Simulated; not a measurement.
## How LaB6 absorbs and reflects light

What colour and refractive index does LaB6 have at this level of theory?

Calculated with an electronic-structure code; DFT, PBE, plane-wave PAW, default files, scalar-relativistic, independent-particle optical response without local fields.

## (1) The starting structure

The structure is cubic, space group Pm-3m (No. 221). The conventional cell has a = 4.157 Å, b = 4.157 Å, c = 4.157 Å, α = 90.00°, β = 90.00°, γ = 90.00°. La has 24 B at 3.05 Å nearest. B has 6 B at 1.64 to 2.51 Å and 4 La at 3.05 Å nearest. Farther neighbours are not listed.

## (2) Ground state and bands

First the ground state: is it a metal or has it a gap?

This step: DFT, PBE, plane-wave PAW, default files, scalar-relativistic, ground state.

input.yaml reads:

```yaml
crystal:
  lattice:
    - [4.157, 0.0, 0.0]
    - [0.0, 4.157, 0.0]
    - [0.0, 0.0, 4.157]
  atoms:
    - { symbol: La, position: [0.0, 0.0, 0.0] }
    - { symbol: B, position: [0.5, 0.5, 0.8025] }
    - { symbol: B, position: [0.5, 0.5, 0.1975] }
    - { symbol: B, position: [0.5, 0.8025, 0.5] }
    - { symbol: B, position: [0.8025, 0.5, 0.5] }
    - { symbol: B, position: [0.5, 0.1975, 0.5] }
    - { symbol: B, position: [0.1975, 0.5, 0.5] }
kpoints:
  mp_grid: { grid: [6, 6, 6] }
  band_path:
    path:
      - [[0.0, 0.0, 0.0], [0.0, 0.5, 0.0], [0.5, 0.5, 0.0], [0.0, 0.0, 0.0], [0.5, 0.5, 0.5], [0.0, 0.5, 0.0]]
      - [[0.5, 0.5, 0.0], [0.5, 0.5, 0.5]]
    npoints: 8
scf:
  occupations: { method: fermi_dirac, width: 0.05 }
  n_extra_bands: 11
hamiltonian:
  xc: pbe
  pseudopotentials: { kind: paw }
output:
  forces: true
  stress: true
  populations: true
  write_bands: true
```

Started as:

```sh
$ dft run input.yaml --threads 4 --pin off --max-ram 8192MiB --backend cpu --events-out ev --progress --plain --runs-dir out
```

Numbers of over 12 decimals in the logs are rounded to 6 here.

What it wrote:

```text
La: projections on atomic orbitals take those of the free atom [Kr 4d10] 4f0 5s2 5p6 5d1 6s2, of charge +0.00 (hamiltonian.pseudopotentials.projection_atoms); the dataset's partial waves leave at most 1.9e-5 of an orbital's norm unspanned inside its sphere
scf.n_extra_bands = 11 over 15 filled bands (N_el = 29.0): the run solves 26 bands
Engine: dft, x86_64-unknown-linux-gnu
Pseudopotentials: kind: paw
Pseudopotential: La, paw, valence charge 11, recommended cutoff 420 eV (normal), La.paw
Pseudopotential: B, paw, valence charge 3, recommended cutoff 420 eV (normal), B.paw
Functional definition: PBE
  parameter kappa = 0.804
  parameter beta = 0.066725
  exchange = pbe_x(kappa = kappa, mu = beta*pi^2/3)
  correlation = pbe_c(beta = beta)
Crystal: 7 atoms, lattice volume = 71.836 Å³
Basis set: ecut = 420 eV, 1365 PW (Γ), exchange–correlation on 60×60×60 points (8 copies of the dense FFT grid, shifted against one another)
Bands: 26, of which v1, the nominal top of the filled ones, is band 15 counted from 1 (14 counted from 0)
Symmetry: 48 space group operations
Space group: Pm-3m (ITA 221), of the structure as read, at distance tolerance 4.2e-5 Å
k-points: 20 of 216
Non-local potential: La, projectors of the file, l = 0: 3, l = 1: 2, l = 2: 2, l = 3: 3
Non-local potential: B, projectors of the file, l = 0: 2, l = 1: 2, l = 2: 1
PAW form: soft (Blöchl's): semilocal exchange-correlation on the pseudo side does not see the compensation charge
PAW one-centre angular grid: La, 590 points (default); XC on 64 Gauss nodes
PAW one-centre angular grid: B, 110 points (default); XC on 64 Gauss nodes
Initial density: superposition of atomic densities (neutral atoms: chi_scale 0, normalization atom), corrected by the library's trained network
Initial wavefunctions: pseudopotential atomic-orbital guess
Functional: x = pbe(κ = 0.804, μ = 0.219515), c = pbe(β = 0.066725)
SCF iter   1: F=—  HF=-7189.490292 eV  |F-HF|=—  |Δ(HF+E_count)|=         —  Δρ=3.55e-3  dr2=1.02e-2  ethr=1.77e-3  ⟨swp⟩=6.3  Hψ=2425  notcnv=0  defer=2
preconditioner: auto → Kerker (q_TF=auto, 2.345 Å⁻¹)  [metal: Δε(μ)=0.088 eV  Ē_g=11.133 eV  σ=0.050 eV  W_gap=0.39  n_scr=18 (ndim 8)  ℏωp=22.8 eV  f_vac=0.000  D(μ)=1.07/eV (n_scr^D=6)]
SCF iter   2: F=—  HF=-7189.487489 eV  |F-HF|=—  |Δ(HF+E_count)|=   2.80e-3  Δρ=1.52e-3  dr2=1.67e-3  ethr=3.51e-5  ⟨swp⟩=2.2  Hψ=1046  notcnv=0  defer=53
SCF iter   3: F=—  HF=-7189.487112 eV  |F-HF|=—  |Δ(HF+E_count)|=   3.77e-4  Δρ=3.66e-4  dr2=9.39e-5  ethr=5.77e-6  ⟨swp⟩=2.0  Hψ=905  notcnv=0  defer=53
SCF iter   4: F=—  HF=-7189.487132 eV  |F-HF|=—  |Δ(HF+E_count)|=   2.04e-5  Δρ=6.26e-5  dr2=2.96e-6  ethr=3.24e-7  ⟨swp⟩=2.2  Hψ=816  notcnv=0  defer=53
SCF iter   5: F=—  HF=-7189.487133 eV  |F-HF|=—  |Δ(HF+E_count)|=   8.08e-7  Δρ=2.09e-5  dr2=4.03e-7  ethr=1.02e-8  ⟨swp⟩=2.4  Hψ=725  notcnv=0  defer=53
SCF iter   6: F=-7189.487133 eV  HF=-7189.487133 eV  |F-HF|=4.25e-9  |Δ(HF+E_count)|=   1.17e-7  Δρ=4.14e-6  dr2=1.14e-8  ethr=3.45e-10  ⟨swp⟩=8.8  Hψ=2449  notcnv=0
SCF 1 converged in 6 iterations: F = -7189.487133 eV  dr2 = 1.14e-8
  greatest PAW one-centre occupation: 0.970 electrons in one spin orbital (limit 2), on the La atom at site 0 (counted from 0), in its partial waves of l = 0
NSCF: frozen V_eff on 50 k-points
SCF converged after 6 iterations
Free energy (F): -7189.487133 eV
Harris-Foulkes:  -7189.487133 eV  (|F-HF|=4.25e-9)
Internal energy: -7189.478674 eV  (E = F + TS)
E sigma→0 (E₀):  -7189.482903 eV
Entropy (-TS):   -0.008460 eV (-1.209 meV/atom)
Fermi energy:    12.110253 eV
--- Per-component energies (eV) ---
  E_band       = 48.363106
  E_kinetic    = 491.400644
  E_local      = -383.726844  (includes V_loc(G=0)·N_el)
  E_nonlocal   = 166.178194
  E_hartree    = 118.036735
  E_xc         = -334.836202
  E_vxc        = -379.978453  (∫ρ·V_xc dr)
  E_paw        = -5889.792304  (= ΣΔE_a)
  E_vpaw       = -81.585209  (= ΣTr[D̂ρ^β])
  E_aug_tail   = -0.000017  (compensation charges beyond the density's cutoff)
  E_ewald      = -1356.738879
  E_smearing   = -0.008460  (= −TS)
  E_closure    = 0.000000  (closes the sum)
  Σ components = -7189.487133   (vs F -7189.487133, Δ=0.00e0)
--- Forces (eV/Å), atoms counted from 1 ---
  atom   1  La     0.00000000     0.00000000     0.00000000
  atom   2  B      0.00000000    -0.00000000    -0.59471469
  atom   3  B      0.00000000     0.00000000     0.59471469
  atom   4  B      0.00000000    -0.59471469     0.00000000
  atom   5  B     -0.59471469    -0.00000000     0.00000000
  atom   6  B     -0.00000000     0.59471469     0.00000000
  atom   7  B      0.59471469     0.00000000    -0.00000000
  max |Σ_I F_I| component: 2.22e-16 eV/Å
--- Stress (GPa, compression-positive) ---
       -0.638432       0.000000       0.000000
        0.000000      -0.638432       0.000000
       -0.000000       0.000000      -0.638432
  P = ⅓ Tr σ = -0.6384 GPa (-6.384 kbar)
--- Band table (eV; the first three rows and the last of 20) ---
  k-point 0: bands = [... 11 lower, 10.3414, 10.3414, 10.3414, 12.2548, 12.2548, 12.2548, 13.5879, 13.5879, ... 7 higher]
  k-point 1: bands = [... 11 lower, 9.6673, 9.6673, 10.4286, 11.2477, 12.9850, 12.9850, 13.6376, 13.9343, ... 7 higher]
  k-point 2: bands = [... 11 lower, 8.9396, 8.9396, 10.0811, 10.6215, 13.5605, 13.5605, 13.6122, 14.0813, ... 7 higher]
  k-point 19: bands = [... 11 lower, 9.7265, 9.7265, 9.7265, 13.5791, 13.8105, 13.8105, 13.8105, 13.8364, ... 7 higher]
--- Löwdin populations: 7 sites ---
  site symbol       q [e]
     0     La     10.0553
     1      B      3.1432
     2      B      3.1432
     3      B      3.1432
     4      B      3.1432
     5      B      3.1432
     6      B      3.1432
  spilling = 0.002950 (of n_electrons = 29.000000)
```

Run time: 2.5 s. Hardware: 4 threads of AMD EPYC (Zen 3), shared host; peak memory 0.42 GiB; 7.7 s of CPU time.

Read-outs, printed or worked out from the files:

```
free energy         : -7189.4871 eV
Fermi energy        : 12.11 eV
electrons           : 29
symmetry operations : 48
pressure            : -0.6384 GPa
volume              : 71.84 Å³
gap on the path     : 0 eV
```

There are states at the Fermi level within the smearing, so the occupations stay smeared and the carriers get a Drude term. The cell is left with a pressure of -0.6 GPa and forces up to 0.59 eV/Å, as it stands unrelaxed at this level.

The electronic bands at the labelled points (eV, zero at the Fermi level; # counts the bands kept):

```csv
point,#6,#7,#8,#9,#10,#11,#12,#13
Γ,-7.05,-1.77,-1.77,-1.77,0.14,0.14,0.14,1.48
halfway,-4.77,-2.86,-2.86,-1.59,-1.50,1.25,1.25,1.53
X,-3.42,-3.42,-3.23,-2.50,-1.38,1.43,1.55,1.55
halfway,-4.51,-3.97,-3.08,-3.05,-0.82,1.05,1.87,1.88
M,-4.42,-4.42,-2.91,-2.91,0.99,0.99,1.89,1.92
halfway,-4.47,-4.17,-3.54,-2.36,-0.10,0.10,1.74,1.78
Γ,-7.05,-1.77,-1.77,-1.77,0.14,0.14,0.14,1.48
halfway,-4.34,-4.06,-4.06,-3.40,1.01,1.08,1.08,1.80
R,-4.69,-2.38,-2.38,-2.38,1.47,1.70,1.70,1.70
halfway,-4.48,-4.03,-3.39,-2.72,0.40,1.52,1.62,1.78
X,-3.42,-3.42,-3.23,-2.50,-1.38,1.43,1.55,1.55
jump to M,-4.42,-4.42,-2.91,-2.91,0.99,0.99,1.89,1.92
halfway,-4.63,-4.11,-2.54,-2.54,1.42,1.42,1.77,1.78
R,-4.69,-2.38,-2.38,-2.38,1.47,1.70,1.70,1.70
```

## (3) Spectrum

With the density converged, the vertical transitions are summed over the zone.

This step: DFT, PBE, plane-wave PAW, default files, scalar-relativistic, independent-particle optical response without local fields.

input.yaml, the sections that differ from step 2:

```yaml
kpoints:
  mp_grid: { grid: [6, 6, 6] }
scf:
  occupations: { method: fermi_dirac, width: 0.05 }
output:
  optics:
    e_range: [0, 14]
    de: 0.05
    sigma: 0.1
    drude_damping: 0.05
    nscf_kmesh: { grid: [8, 8, 8] }
    bands: { spectra_wanted_up_to: 14 }
# crystal, hamiltonian: as in step 2
```

What it wrote:

```text
[...]
Crystal: 7 atoms, lattice volume = 71.836 Å³
Basis set: ecut = 420 eV, 1365 PW (Γ)
Bands: 22, of which v1, the nominal top of the filled ones, is band 15 counted from 1 (14 counted from 0)
Symmetry: 48 space group operations
[...]
k-points: 20 of 216
[...]
SCF iter   1: F=—  HF=-7189.490509 eV  |F-HF|=—  |Δ(HF+E_count)|=         —  Δρ=3.57e-3  dr2=1.03e-2  ethr=1.77e-3  ⟨swp⟩=5.0  Hψ=2041  notcnv=0
[...]
SCF iter   8: F=-7189.487123 eV  HF=-7189.487123 eV  |F-HF|=9.09e-13  |Δ(HF+E_count)|=  4.55e-12  Δρ=1.06e-7  dr2=5.49e-12  ethr=1.00e-12  ⟨swp⟩=7.1  Hψ=1822  notcnv=0
SCF 1 converged in 8 iterations: F = -7189.487123 eV  dr2 = 5.49e-12
[...]
NSCF: frozen V_eff on 35 k-points
[...]
output.optics: what the bands over the 47 summed would add to eps1, eps2 and the energy-loss function is held between a lower and an upper bound (7 Lanczos steps). eps1, eps2 and their loss function (loss_summed_bands) are given on every row as the summed bands alone make them. Along an axis, on a row where the two bounds hold the loss function to about 1 % of the greater of itself and 0.5 % of |1/eps|, its cell (loss_completed) is given, with the completed eps1 and eps2 that it is formed of (a cell that is left empty reads nan in the table and null in the record). The two bounds hold it so along every axis on all 280 rows up to 14.000 eV. [rest of the remark cut]
SCF converged after 8 iterations
Free energy (F): -7189.487123 eV
[...]
Internal energy: -7189.478664 eV  (E = F + TS)
E sigma→0 (E₀):  -7189.482894 eV
Entropy (-TS):   -0.008460 eV (-1.209 meV/atom)
Fermi energy:    12.110226 eV
[...]
--- Band table (eV; the first three rows and the last of 20) ---
  k-point 0: bands = [... 11 lower, 10.3414, 10.3414, 10.3414, 12.2548, 12.2548, 12.2548, 13.5879, 13.5879, ... 3 higher]
  k-point 1: bands = [... 11 lower, 9.6673, 9.6673, 10.4286, 11.2477, 12.9850, 12.9850, 13.6376, 13.9342, ... 3 higher]
  k-point 2: bands = [... 11 lower, 8.9396, 8.9396, 10.0811, 10.6215, 13.5605, 13.5605, 13.6122, 14.0812, ... 3 higher]
  k-point 19: bands = [... 11 lower, 9.7265, 9.7265, 9.7265, 13.5791, 13.8105, 13.8105, 13.8105, 13.8363, ... 3 higher]
```

Elapsed: 1.8 min, on 4 threads; peak memory 1.2 GiB; 6.9 min of CPU time.

Numbers from this step:

| Quantity | Value |
| --- | --- |
| main peak of the optical conductivity above 1 eV, first axis | 6.325 eV |
| centre of weight of the strongest loss peak in the window | 1.6 eV |
| Drude plasma energy, first axis | 5.302 eV |
| bands summed | 47 |
| spectra valid up to | 17.66 eV |
| program's estimate of the k-sum error in Im epsilon | 0.11 % |
| electrons in the f-sum | 25.80 |

The Im ε, any direction has structure finer than the step of the table below, so its rows give means over 0.5 eV, whole bins alone (the curve runs from 0.3 to 14 eV). Peaks (eV: height): 3.00: 9.90, 4.50: 10.9, 6.30: 9.69, 10.05: 5.16.

Im ε, any direction against photon energy; means over each step:

```csv
photon energy (eV),"Im ε, any direction"
1.0,2.61
1.5,0.995
2.0,4.50
2.5,6.60
3.0,8.80
3.5,7.82
4.0,9.34
4.5,10.8
5.0,9.03
5.5,6.05
6.0,6.58
6.5,8.92
7.0,7.74
7.5,5.79
8.0,6.07
8.5,6.05
9.0,4.29
9.5,3.81
10.0,4.91
10.5,4.57
11.0,4.32
11.5,3.45
12.0,2.73
12.5,2.20
13.0,1.92
13.5,1.72
```

Table of Re ε, any direction by photon energy:

```csv
photon energy (eV),"Re ε, any direction"
0.5,-126
1.0,-22.8
1.5,-2.55
2.0,6.12
2.5,6.06
3.0,6.55
3.5,5.66
4.0,6.09
4.5,3.59
5.0,0.0642
5.5,0.978
6.0,4.00
6.5,1.11
7.0,-0.588
7.5,-0.495
8.0,0.335
8.5,-1.35
9.0,-1.55
9.5,-0.00961
10.0,-0.117
10.5,-1.10
11.0,-2.04
11.5,-1.89
12.0,-1.94
12.5,-1.65
13.0,-1.23
13.5,-1.25
14.0,-1.14
```

Refractive index n and extinction k against photon energy:

```csv
photon energy (eV),n,k
0.5,0.931,11.3
1.0,0.237,4.78
1.5,0.263,1.62
2.0,2.65,0.946
2.5,2.74,1.21
3.0,3.03,1.63
3.5,2.75,1.38
4.0,2.94,1.60
4.5,2.75,1.99
5.0,2.11,2.09
5.5,1.85,1.56
6.0,2.37,1.28
6.5,2.23,1.96
7.0,1.91,2.06
7.5,1.61,1.76
8.0,1.82,1.72
8.5,1.60,1.98
9.0,1.21,1.74
9.5,1.38,1.38
10.0,1.58,1.62
10.5,1.30,1.67
11.0,1.15,1.84
11.5,1.03,1.72
12.0,0.830,1.62
12.5,0.751,1.49
13.0,0.713,1.32
13.5,0.660,1.30
14.0,0.576,1.21
```

The loss function −Im 1/ε at q → 0, any direction has structure finer than the step of the table below, so its rows give means over 0.25 eV, whole bins alone (the curve runs from 0.3 to 14 eV). Peaks (eV: height): 1.600: 1.09.

Table of loss function −Im 1/ε at q → 0, any direction by energy loss; means over each step:

```csv
energy loss (eV),"loss function −Im 1/ε at q → 0, any direction"
0.50,0.00132
0.75,0.00228
1.00,0.00451
1.25,0.0135
1.50,0.298
1.75,0.218
2.00,0.0786
2.25,0.0790
2.50,0.0808
2.75,0.0664
3.00,0.0708
3.25,0.0885
3.50,0.0850
3.75,0.0771
4.00,0.0751
4.25,0.0771
4.50,0.0827
4.75,0.0901
5.00,0.113
5.25,0.138
5.50,0.164
5.75,0.154
6.00,0.116
6.25,0.0949
6.50,0.111
6.75,0.118
7.00,0.127
7.25,0.149
7.50,0.174
7.75,0.182
8.00,0.161
8.25,0.157
8.50,0.154
8.75,0.176
9.00,0.211
9.25,0.260
9.50,0.264
9.75,0.231
10.00,0.197
10.25,0.198
10.50,0.215
10.75,0.199
11.00,0.193
11.25,0.220
11.50,0.222
11.75,0.230
12.00,0.245
12.25,0.272
12.50,0.291
12.75,0.325
13.00,0.368
13.25,0.359
13.50,0.378
13.75,0.400
```

Values under 1 per cm are given as 1. The absorption coefficient, any direction by photon energy:

```csv
photon energy (eV),"absorption coefficient, any direction (1/cm)"
0.500,5.7e5
1.000,4.8e5
1.500,2.5e5
2.000,1.9e5
2.500,3.1e5
3.000,5.0e5
3.500,4.9e5
4.000,6.5e5
4.500,9.1e5
5.000,1.1e6
5.500,8.7e5
6.000,7.8e5
6.500,1.3e6
7.000,1.5e6
7.500,1.3e6
8.000,1.4e6
8.500,1.7e6
9.000,1.6e6
9.500,1.3e6
10.000,1.6e6
10.500,1.8e6
11.000,2.0e6
11.500,2.0e6
12.000,2.0e6
12.500,1.9e6
13.000,1.7e6
13.500,1.8e6
14.000,1.7e6
```

Optical constants at common wavelengths, from n + ik = √ε:

```csv
wavelength (nm),n,k,R (%),1/α
1550,0.35,6.502,96.9,19 nm
1064,0.20,3.690,94.8,23 nm
800,0.36,1.204,56.7,53 nm
532,2.77,1.222,29.5,35 nm
450,2.99,1.125,30.4,32 nm
365,2.69,1.418,31.2,20 nm
248,2.11,2.094,40.0,9.4 nm
```

A polished face would reflect 28 % of daylight and look grey (CIE x = 0.297, y = 0.320 under D65).

## (4) Outcome

| Item | Value |
| --- | --- |
| gap on the path | 0 eV |
| main peak of the optical conductivity above 1 eV, first axis | 6.32 eV |
| Drude plasma energy, first axis | 5.30 eV |
| centre of weight of the strongest loss peak in the window, first axis | 1.6 eV |

In words: At this level (PBE, independent particles) LaB6 is a metal with a Drude plasma energy of 5.3 eV; it reflects 29 % at 550 nm. Along x the bare Drude plasma energy is 5.3 eV; Re ε first rises through zero at 1.61 eV, far lower, because interband transitions screen the carriers. The strongest loss structure up to 14 eV has its centre of weight at 1.6 eV; a free-electron gas of the 25.8 electrons in the f-sum would put its plasmon at 22.3 eV. A polished face would reflect 28 % of daylight and look grey (CIE x = 0.297, y = 0.320 under D65). In the base run ε includes the program's bounded estimate of what the bands above those summed add. The carriers' damping of 0.05 eV is typed, not computed; at 0.8 eV the carriers give 61 % of Im ε along the first axis; the rest comes from the sum over bands, which at low energy also holds close bands and the noise of the mesh. Spin-orbit coupling is left out although heavy atoms are present. The Fermi-Dirac width of 0.05 eV acts as an electron temperature of 580 K in the carriers' term.

[Logs are printed without paths, hosts, clocks, repeated set-up lines and the standing remarks that a program may print on its own settings, such as how far it seeks lower states.]

[Hosts, paths, dates, database ids (printed as entryN), source tags and the programs' standing remarks are cut or masked in the printed files.]
